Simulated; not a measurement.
## SrO (Fm-3m):Sn_Sr, thermodynamic levels from a 54-atom cell

Charge states of Sn_Sr in SrO (Fm-3m), set against the band edges. Model: a cell of 54 host atoms with 1 Sr taken out and 1 Sn put in.

Method: place-levels on r2SCAN runs: charge-transition levels and formation energies with image-charge correction and potential alignment at the atomic sites; PAW set soft_1.

## 1. The structure

The cell holds 54 atoms: 26 Sr, 27 O and 1 Sn. Cell: a = 10.947 Å, b = 10.947 Å, c = 10.947 Å, α = 60.0°, β = 60.0°, γ = 60.0°. It derives from SrO (space group Fm-3m). Nearest the centre at fractional (0.500, 0.500, 0.500): Sn27 at 0.00 Å, O30 at 2.58 Å, O36 at 2.58 Å, O52 at 2.58 Å, O48 at 2.58 Å, O46 at 2.58 Å, O34 at 2.58 Å, Sr11 at 3.65 Å.

Structure file:

```xyz
54
Lattice="0.0000 7.7404 7.7404 7.7404 0.0000 7.7404 7.7404 7.7404 0.0000" Properties=species:S:1:pos:R:3 pbc="T T T"
Sr    2.5801    2.5801    2.5801
O     0.0000    0.0000    0.0000
Sr    5.1603    5.1603    2.5801
O     2.5801    2.5801    0.0000
Sr    7.7404    7.7404    2.5801
O     5.1603    5.1603    0.0000
Sr    5.1603    2.5801    5.1603
O     2.5801    0.0000    2.5801
Sr    7.7404    5.1603    5.1603
O     5.1603    2.5801    2.5801
Sr   10.3205    7.7404    5.1603
O     7.7404    5.1603    2.5801
Sr    7.7404    2.5801    7.7404
O     5.1603    0.0000    5.1603
Sr   10.3205    5.1603    7.7404
O     7.7404    2.5801    5.1603
Sr   12.9007    7.7404    7.7404
O    10.3205    5.1603    5.1603
Sr    2.5801    5.1603    5.1603
O     0.0000    2.5801    2.5801
Sr    5.1603    7.7404    5.1603
O     2.5801    5.1603    2.5801
Sr    7.7404   10.3205    5.1603
O     5.1603    7.7404    2.5801
Sr    5.1603    5.1603    7.7404
O     2.5801    2.5801    5.1603
Sn    7.7404    7.7404    7.7404
O     5.1603    5.1603    5.1603
Sr   10.3205   10.3205    7.7404
O     7.7404    7.7404    5.1603
Sr    7.7404    5.1603   10.3205
O     5.1603    2.5801    7.7404
Sr   10.3205    7.7404   10.3205
O     7.7404    5.1603    7.7404
Sr   12.9007   10.3205   10.3205
O    10.3205    7.7404    7.7404
Sr    2.5801    7.7404    7.7404
O     0.0000    5.1603    5.1603
Sr    5.1603   10.3205    7.7404
O     2.5801    7.7404    5.1603
Sr    7.7404   12.9007    7.7404
O     5.1603   10.3205    5.1603
Sr    5.1603    7.7404   10.3205
O     2.5801    5.1603    7.7404
Sr    7.7404   10.3205   10.3205
O     5.1603    7.7404    7.7404
Sr   10.3205   12.9007   10.3205
O     7.7404   10.3205    7.7404
Sr    7.7404    7.7404   12.9007
O     5.1603    5.1603   10.3205
Sr   10.3205   10.3205   12.9007
O     7.7404    7.7404   10.3205
Sr   12.9007   12.9007   12.9007
O    10.3205   10.3205   10.3205
```

The host's dielectric constants go in as inputs: 3.86 for the electrons alone, 21.43 with the ions, computed on the host (DFPT, PBEsol, on the r2SCAN cell), and a cell off the functional's own equilibrium shifts the ionic part.

The cell's shortest repeat is 10.9 Å.

## 2. Charge states

Levels follow from differences of total energies between charge states, each relaxed by itself.

Random displacements of about 0.05 Å break the site symmetry at the start, so that the relaxation can reach a distorted minimum if there is one. Forces are taken at one point at (¼, ¼, ¼). The cell holds 1 electron more than the neutral one, with a uniform background that keeps it neutral on the whole. The electron count is odd, so at least one spin is unpaired; this run locks the moment at 1 μB.

The sampling was tested on the host first: at the k-points planned (1x1x1 shifted 0.25 0.25 0.25) its energy lies 0.003 eV an atom from the dense-mesh value, under the bound of 0.02 eV set for this test; that bounds the host's error, not the defect's.

One of the inputs; charge, spin and start change from state to state.

The input, qm1_M1.relax/input.yaml:

```yaml
crystal:
  lattice:
    - [0.0, 2.58013597, 2.58013597]
    - [2.58013597, 0.0, 2.58013597]
    - [2.58013597, 2.58013597, 0.0]
  atoms:
    - { symbol: Sr, position: [0.5, 0.5, 0.5] }
    - { symbol: O, position: [0.0, 0.0, 0.0] }
  supercell: [3, 3, 3]
  defects: [{ substitution: { at: 26, symbol: Sn } }]
total_charge: -1
basis:
  ecutwfc: 500
  xc_grid: 2
hamiltonian:
  xc: r2scan
  pseudopotentials: { kind: paw, paw: { folder: soft_1 } }
kpoints:
  mp_grid: { grid: [1, 1, 1], shift: [0.25, 0.25, 0.25] }
magnetization:
  spin_polarized: true
  initial_magnetization: 1
  spin_locking: { lock_magnetization: hard }
scf:
  occupations: { method: fixed }
  max_iter: 100
output:
  forces: true
  charged_corrections: { epsilon: 3.86, static_epsilon: 21.43 }
relax:
  f_tol: 0.02
  max_steps: 80
  random_displacement: { amplitude: 0.05, seed: 3531 }
checkpoint:
  write: "../qm1_M1.relax.run"
  compress: false
  write_wavefunctions: true
  write_every: 100000
```

The run is started by

```sh
> dft run input.yaml --threads 4 --pin off --max-ram 15073MiB --backend cpu --events-out ev --progress --plain --runs-dir out
```

Defect states can disperse in a cell of this size, so the energy is taken again at a 2×2×2 shifted mesh, on the relaxed structure.

The run of this state that the levels use, under r2SCAN:

The input, qm1_M1.point/input.yaml:

```yaml
crystal:
  checkpoint: "../qm1_M1.relax.run"
  host: checkpoint
total_charge: -1
basis:
  ecutwfc: 500
  xc_grid: 2
hamiltonian:
  xc: r2scan
  pseudopotentials: { kind: paw, paw: { folder: soft_1 } }
kpoints:
  mp_grid: { grid: [2, 2, 2], shift: [0.5, 0.5, 0.5] }
magnetization:
  spin_polarized: true
  initial_magnetization: 1
  spin_locking: { lock_magnetization: hard }
scf:
  occupations: { method: fermi_dirac, width: 0.01 }
  max_iter: 100
output:
  forces: true
  eigenvalues: true
  charged_corrections:
    epsilon: 3.86
    static_epsilon: 21.43
    defect_position: [0.5, 0.5, 0.5]
  eigenstates: { localisation: true }
  populations: true
  efg: {}
checkpoint:
  read: "../qm1_M1.relax.run"
  write: "../qm1_M1.point.run"
  compress: false
  write_wavefunctions: false
  write_every: 100000
```

Relaxations under r2SCAN at one point at (¼, ¼, ¼); times on 4 threads of Arm Neoverse V1, shared host:

```
charge  moment (μB)  occupations    outcome  steps  largest displacement against the far atoms (Å)     time
    −1            1        fixed  converged     13                                            0.34   12 min
     0            0        fixed  converged      9                                            0.33  3.3 min
    +1            1        fixed  converged      9                                            0.31  7.1 min
    +2            0        fixed  converged      6                                            0.40  2.4 min
```

Single points under r2SCAN at a 2×2×2 shifted mesh; times on 4 threads of Arm Neoverse V1, shared host:

```
charge  moment (μB)  occupations    outcome     time
    −1            1  fermi-dirac  converged  5.4 min
     0            0  fermi-dirac  converged  2.2 min
    +1            1  fermi-dirac  converged  5.6 min
    +2            0  fermi-dirac  converged  2.2 min
```

Distances (Å) from Sn27 to the nearest atoms after relaxation with r2SCAN:

```
charge  moment (μB)      1.      2.      3.      4.      5.      6.
    −1            1  O 2.26  O 2.26  O 2.26  O 3.01  O 3.01  O 3.01
     0            0  O 2.26  O 2.26  O 2.26  O 3.00  O 3.00  O 3.00
    +1            1  O 2.15  O 2.15  O 2.15  O 2.79  O 2.79  O 2.80
    +2            0  O 2.18  O 2.18  O 2.18  O 2.18  O 2.18  O 2.18
```

## 3. Levels against the band edges, r2SCAN

A charged cell interacts with its images and the background, and its potential has another zero than the host's. place-levels removes the first by a point-charge model, screened by the static dielectric constant since the ions have relaxed around the charge, and the second by comparing potentials at atoms far from the defect.

The host is a run of the defect-free crystal in the same cutoffs, grids and k-points, so that basis and sampling errors cancel in part in the differences. Its band edges come from a run of the primitive cell that searches the zone for them. Chemical potentials are energies per atom of Sr (fcc) and Sn (alpha-Sn (diamond)), run with the same functional and cutoff.

The input, levels.point.yaml:

```yaml
host:
  run: host.point.run
  levels_from: { run: edges.point.run }
states: [qm1_M1.point.run, q0.point.run, qp1_M1.point.run, qp2.point.run]
geometry_from:
  qm1_M1.point.run: qm1_M1.relax.run
  q0.point.run: q0.relax.run
  qp1_M1.point.run: qp1_M1.relax.run
  qp2.point.run: qp2.relax.run
chemical_potentials:
  Sr:
    energy: -3555.131429
    dataset: "<sha256 of the dataset>"
  Sn:
    energy: -6038.703821
    dataset: <sha256 of the dataset>
epsilon: 3.86
static_epsilon: 21.43
vertical:
  - { from: qm1_M1.point.run, to: qm1_M1.point_neutral.run }
  - { from: qp1_M1.point.run, to: qp1_M1.point_neutral.run }
  - { from: qp2.point.run, to: qp2.point_neutral.run }
```

The run is started by

```sh
> dft place-levels levels.point.yaml -- --threads 4 --pin off --max-ram 15073MiB
```

Numbers of over 12 decimals in the logs are rounded to 6 here.

The program printed:

```text
[... repeated set-up lines and file paths are left out, and long positions are rounded to six places ...]
(+2/+1) 2.464 eV above the valence edge, 1.334 eV under the conduction edge; not on the lower envelope
(+1/0) 1.580 eV above the valence edge, 2.219 eV under the conduction edge; not on the lower envelope
(0/-1) 3.834 eV above the valence edge (+4.223 eV without the band-filling correction), in the conduction band
(+2/0) 2.022 eV above the valence edge, 1.777 eV under the conduction edge: charges between them are lowest nowhere
formation energy of charge +2: +0.031 eV with the Fermi level at the valence edge
formation energy of charge +1: +2.496 eV with the Fermi level at the valence edge
formation energy of charge 0: +4.076 eV with the Fermi level at the valence edge
formation energy of charge -1: +7.910 eV with the Fermi level at the valence edge
vertical -1 to 0: no energy, since no alignment is typed
  the change from vertical[0].from (qm1_M1.point.run) to vertical[0].to (qm1_M1.point_neutral.run): by its potential at epsilon 3.86 it stands at 0.037 0.038 0.863, with an rms radius of about 6.2 Å (3.5 3.5 3.6 Å across the planes of the cell's vectors); [...]
vertical +1 to 0: no energy, since no alignment is typed
  the change from vertical[1].from (qp1_M1.point.run) to vertical[1].to (qp1_M1.point_neutral.run): by its potential at epsilon 3.86 it stands at 0.506 0.506 0.505, with an rms radius of about 2.6 Å (1.5 1.5 1.5 Å across the planes of the cell's vectors); [...]
vertical +2 to 0: no energy, since no alignment is typed
  the change from vertical[2].from (qp2.point.run) to vertical[2].to (qp2.point_neutral.run): by its potential at epsilon 3.86 it stands at 0.500 0.501 0.500, with an rms radius of about 5.3 Å (3.1 3.1 3.1 Å across the planes of the cell's vectors); [...]
  edges by r2scan of host.levels_from (edges.point.run), its mesh sampled to repeats of 32.84 Å (the valence edge +0.086 eV and the conduction edge -0.223 eV from those of the host's own run), gap 3.799 eV; the host is sampled to repeats of 21.89 Å
  the defect's cells are sampled to repeats of 21.89 Å, like sampling
  charge +2: -113929.5198 eV with its correction of +0.467 eV, at epsilon 21.43, aligned at sites: +0.0345 eV, mean over 21 atomic sites at or beyond 5.47 Å from the defect at [0.5000, 0.5000, 0.5000], with +0.000000 for the charge's moments and without [...]
  charge +1: -113919.5396 eV with its correction of +0.135 eV, at epsilon 21.43, aligned at sites: +0.0357 eV, mean over 21 atomic sites at or beyond 5.47 Å from the defect at [0.5000, 0.5000, 0.5000], with +0.000000 for the charge's moments and without [...]
  charge 0: +0.000 eV for its dipole among its images, +0.062 omitted
  charge -1: -113898.7049 eV with its correction of +0.064 eV, at epsilon 21.43, aligned at sites: +0.0351 eV, mean over 21 atomic sites at or beyond 5.47 Å from the defect at [0.5000, 0.5000, 0.5000], with +0.000000 for the charge's moments and without [...]
  states[0] (qm1_M1.point.run): levels filled in part (TS 0.001 eV): its energy is of no whole electron's
  of states[3] (qp2.point.run): it parts from the run at its places by a charge that spreads by about 3.1 Å along one vector (1.5 Å or more is wide), by its potential at epsilon 3.86, taken for that of held ions (one typed too small widens it), where the cell [...]
  of states[2] (qp1_M1.point.run): its alignment with the host at atomic sites is doubtful: the cell is too small to show whether the defect's potential has decayed: take a larger one; stability_check_not_made
  of states[1] (q0.point.run): its alignment with the host at atomic sites is doubtful: the cell is too small to show whether the defect's potential has decayed: take a larger one; [...]
  of states[0] (qm1_M1.point.run): it parts from the run at its places by a charge that spreads by about 3.6 Å along one vector (1.5 Å or more is wide), by its potential at epsilon 3.86, taken for that of held ions (one typed too small widens it), where the [...]
  vertical[0].from (qm1_M1.point.run): levels filled in part (TS 0.001 eV): its energy is of no whole electron's
  of vertical[0].from (qm1_M1.point.run): its moments are held at its close (magnetization.spin_locking), by a field of 0.090 eV a Bohr magneton, and its energy and levels are of the state that this holds: a run that lets them go can end lower; [...]
  of vertical[1].from (qp1_M1.point.run): stability_check_not_made
  of vertical[2].from (qp2.point.run): it parts from the run at its places by a charge that spreads by about 3.1 Å along one vector (1.5 Å or more is wide), by its potential at epsilon 3.86, taken for that of held ions (one typed too small widens it), where [...]
  vertical[2].to (qp2.point_neutral.run): levels filled in part (TS 0.014 eV): its energy is of no whole electron's
```

Wall time 0.51 s (4 threads of Arm Neoverse V1, shared host).

[end of part 1 of 2]

[Logs are printed without paths, hosts, clocks, repeated set-up lines and the standing remarks that a program may print on its own settings, such as how far it seeks lower states.]

[Hosts, paths, dates, database ids (printed as entryN), source tags and the programs' standing remarks are cut or masked in the printed files.]

[Where a table of states has a column of steps, it counts the stored structures, which are thinned; the runs took as many ionic steps or more.]

[A defect's name tells the site on which it was built; relaxed atoms can leave that site.]

[For some hosts the program warned that the k-mesh of the response run may be too coarse for force constants and the static dielectric constant; such warnings are not shown here.]
